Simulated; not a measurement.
# Charge state −2 of Au_Al in Al2O3 (R-3c), part 2 of 2

Aim: the structure, spin and electronic states of Au_Al in Al2O3 (R-3c) with charge −2. The model is a cell of 80 host atoms with 1 Al taken out and 1 Au put in.

Plane-wave PAW DFT, PBEsol; relaxation and single points of a defect supercell at fixed charge in a uniform background.

So far: Starting point; Geometry, PBEsol.

### 3. Levels and charges at this geometry

Level of this step: plane-wave PAW DFT, PBEsol; single point of a charged defect supercell on the structure relaxed with PBEsol; PAW set soft_1.

Defect states can disperse in a cell of this size, so the energy is taken again at a 2×2×2 shifted mesh, on the relaxed structure. This run also reports how far each state near the gap is spread.

The sampling is now a 2×2×2 shifted mesh.

File qm2.point/input.yaml:

```yaml
crystal:
  checkpoint: "../qm2.relax_smeared.run"
  host: checkpoint
total_charge: -2
basis:
  ecutwfc: 420
  xc_grid: 2
hamiltonian:
  xc: pbesol
  pseudopotentials: { kind: paw, paw: { folder: soft_1 }, xc_functional: pbe }
kpoints:
  mp_grid: { grid: [2, 2, 2], shift: [0.5, 0.5, 0.5] }
scf:
  occupations: { method: fermi_dirac, width: 0.01 }
  max_iter: 60
output:
  forces: true
  eigenvalues: true
  charged_corrections:
    epsilon: [3.29, 3.29, 3.26]
    static_epsilon: [9.66, 9.66, 11.75]
    defect_position: [0.426023, 0.426023, 0.426023]
  eigenstates: { localisation: true }
  populations: true
checkpoint:
  read: "../qm2.relax_smeared.run"
  write: "../qm2.point.run"
  compress: false
  write_wavefunctions: false
  write_every: 100000
```

Started as:

```
> dft run input.yaml --threads 4 --pin off --max-ram 7536MiB --backend cpu --events-out ev --progress --plain --runs-dir out
```

Numbers of over 12 decimals in the logs are rounded to 6 here.

The program printed:

```text
[...]
crystal.checkpoint: the structure is that of <dir>, a `relax` run, at its step 8: its result, under pbesol at a charge of -2 e; 80 atoms read, 0 with a starting moment; crystal.structure_sha256 for this input is
[...]
Crystal: 80 atoms, lattice volume = 684.717 Å³
Basis set: ecut = 420 eV, 13355 PW (Γ), exchange–correlation on 144×144×144 points (8 copies of the dense FFT grid, shifted against one another)
Bands: 281, of which v1, the nominal top of the filled ones, is band 201 counted from 1 (200 counted from 0)
Symmetry: 1 space group operations
[...]
k-points: 4 of 8 (time reversal used)
[...]
SCF iter   6: F=-56284.146692 eV  HF=-56284.146692 eV  |F-HF|=3.17e-9  |Δ(HF+E_count)|=   7.16e-8  Δρ=1.41e-6  dr2=1.16e-8  ethr=2.49e-11  ⟨swp⟩=6.0  Hψ=4774  notcnv=0
SCF 1 converged in 6 iterations: F = -56284.146692 eV  dr2 = 1.16e-8
[...]
SCF converged after 6 iterations
Free energy (F): -56284.146692 eV
[...]
Internal energy: -56284.146692 eV  (E = F + TS)
E sigma→0 (E₀):  -56284.146692 eV
Fermi energy:    12.138305 eV
[...]
--- Forces (eV/Å), atoms counted from 1 ---
  atom   1  Al    -0.00065116    -0.00333997     0.00903506
  atom   2  Au    -0.00061908    -0.00141468    -0.02460478
  [... 15 atoms left out ...]
  atom  18  O      0.00533204     0.01058905     0.01641720
  [... 1 atom left out ...]
  atom  20  O     -0.02796068    -0.03581266     0.00376375
  [... 4 atoms left out ...]
  atom  25  O      0.00691512    -0.01059247     0.01743788
  atom  26  O     -0.01723915     0.04328005     0.00312050
  [... 6 atoms left out ...]
  atom  33  Al     0.01037216     0.01508408    -0.00150595
  [... 13 atoms left out ...]
  atom  47  O     -0.01194162    -0.00125553     0.01914052
  [... 1 atom left out ...]
  atom  49  O      0.04500985    -0.00365464     0.00386484
  [... 3 atoms left out ...]
  atom  53  Al    -0.01790695     0.00077354    -0.00254301
  [... 27 atoms left out ...]
  max |Σ_I F_I| component: 4.69e-6 eV/Å
[...]
F Makov-Payne    = n/a  (the rows are of the electrons' constant alone; dft place-levels tells what screens the charge)
[...]
--- Band table (eV) ---
[...]
[... further k-points left out ...]
--- Löwdin populations: 80 sites ---
  site symbol       q [e]
     0     Al      1.7873
     1     Au     18.2171
  [... 15 atoms left out ...]
    17      O      6.8265
  [... 1 atom left out ...]
    19      O      6.8129
  [... 4 atoms left out ...]
    24      O      6.8266
    25      O      6.8129
  [... 6 atoms left out ...]
    32     Al      1.7754
  [... 13 atoms left out ...]
    46      O      6.8266
  [... 1 atom left out ...]
    48      O      6.8129
  [... 3 atoms left out ...]
    52     Al      1.7754
  [... 27 atoms left out ...]
  spilling = 0.007997 (of n_electrons = 402.000000)
```

Elapsed: 61 s, on 4 threads of Arm Neoverse V1, shared host; peak memory 3.7 GiB; 4 min of CPU time.

The column dr2 measures how far the density is from self-consistency, as an energy; F and HF (Harris–Foulkes) agree once it is small.

Under PBEsol at a 2×2×2 shifted mesh the largest force component on this structure is 0.05 eV/Å.

States next to the filling edge at the first k-point, on the run's own zero (eigenstates.tsv). The participation number counts the atoms that a state is spread over, of 80; bands count from 0.

| spin | band | energy (eV) | occupation | participation | largest share on | share |
| --- | --- | --- | --- | --- | --- | --- |
| both | 195 | 8.026 | 2.00 | 14.3 | O18 | 0.14 |
| both | 196 | 9.175 | 2.00 | 2.3 | Au2 | 0.65 |
| both | 197 | 9.235 | 2.00 | 2.6 | Au2 | 0.61 |
| both | 198 | 9.610 | 2.00 | 2.7 | Au2 | 0.60 |
| both | 199 | 10.321 | 2.00 | 3.0 | Au2 | 0.55 |
| both | 200 | 10.334 | 2.00 | 3.0 | Au2 | 0.55 |
| both | 201 | 13.917 | 0.00 | 32.9 | Au2 | 0.13 |
| both | 202 | 15.057 | 0.00 | 19.4 | Au2 | 0.19 |
| both | 203 | 15.840 | 0.00 | 61.8 | Au2 | 0.06 |
| both | 204 | 16.618 | 0.00 | 58.0 | Al73 | 0.04 |
| both | 205 | 16.874 | 0.00 | 60.6 | Al64 | 0.03 |

Under PBEsol at the first k-point of a 2×2×2 shifted mesh, the highest filled state is spread over 3 of 80 atoms, and the lowest empty one, 3.58 eV above it, is spread over 33 of 80 atoms.

Löwdin populations of the atoms near the centre, and their excess over far atoms of the same element, which can also hold differences between inequivalent host sites (the log counts sites from 0):

| atom | distance from the centre (Å) | electrons | excess |
| --- | --- | --- | --- |
| Au2 | 0.70 | 18.217 | - |
| O18 | 2.15 | 6.827 | 0.043 |
| O25 | 2.15 | 6.827 | 0.043 |
| O47 | 2.16 | 6.827 | 0.044 |
| O20 | 2.23 | 6.813 | 0.030 |
| O49 | 2.23 | 6.813 | 0.030 |
| O26 | 2.23 | 6.813 | 0.030 |
| Al1 | 2.48 | 1.787 | 0.027 |

From the caveats of place-levels on the PBEsol run of this state at a 2×2×2 shifted mesh, each cut to its opening words:

- charge −2: it parts from the run at its places by a charge that spreads by about 1.5 Å along one vector (1.4 Å or more is wide), by its potential at epsilon [3.29, 3.29, [...]
- charge −2: its alignment with the host at atomic sites is doubtful: the mean over the far sites moves by -0.0872 eV from their farther parts to their nearer, more than [...]
- charge −2: its displacements don't fall off away from the defect: farther atoms stand 0.015 Å off the host's places

### 4. Summary of results

```yaml
charge: −2
total_moment: none, the run has no spin polarisation
energy_gained_in_the_first_finished_relaxation_of_this_state_as_set_up: 13.19 eV, from the randomly displaced start
largest_displacement_from_the_ideal_sites: 0.70 Å
neighbours_of_au2: O 2.07, O 2.07, O 2.07, O 2.68, O 2.68, O 2.68 Å
move_of_au2_off_its_site: 0.70 Å
highest_filled_state_at_the_first_k_point: spread over 3 of 80 atoms
lowest_empty_state_at_the_first_k_point: 3.58 eV above it, spread over 33 of 80 atoms
```

At charge −2 the cell relaxes by 13.19 eV from its start (a figure that depends in part on that start) in its first finished relaxation; after the last one (PBEsol) atoms stand up to 0.70 Å from the ideal sites; at the first k-point the highest filled state is spread over 3 of 80 atoms and the lowest empty one lies 3.58 eV above it. place-levels (PBEsol) holds charge −2 at 0 μB (lowest) and 2 μB (3.77 eV over the lowest), and puts (−1/−2) at 3.23 eV above the valence top, with a gap of 6.04 eV. The energy fell by 13.194 eV from the randomly displaced start; against the sites as typed, Au2 ends farthest off, by 0.70 Å, once the mean shift is taken out. Au2 ends 0.70 Å from where it was put, so the defect's name tells the start alone. Against a neutral run at the same places, place-levels reads the difference in charge as wide (1.52 Å where it is widest against the cell, wide from 1.36 Å); the carrier so read can be that of either run. Fixed occupations did not converge here, and a width of 0.01 eV did. Keep in mind: PBEsol makes the gap too small and tends to spread out bound carriers; spin–orbit coupling, which can matter with heavy atoms, is left out.

[Logs are printed without paths, hosts, clocks, repeated set-up lines and the standing remarks that a program may print on its own settings, such as how far it seeks lower states.]

[Hosts, paths, dates, database ids (printed as entryN), source tags and the programs' standing remarks are cut or masked in the printed files.]

[A defect's name tells the site on which it was built; relaxed atoms can leave that site.]

[For some hosts the program warned that the k-mesh of the response run may be too coarse for force constants and the static dielectric constant; such warnings are not shown here.]
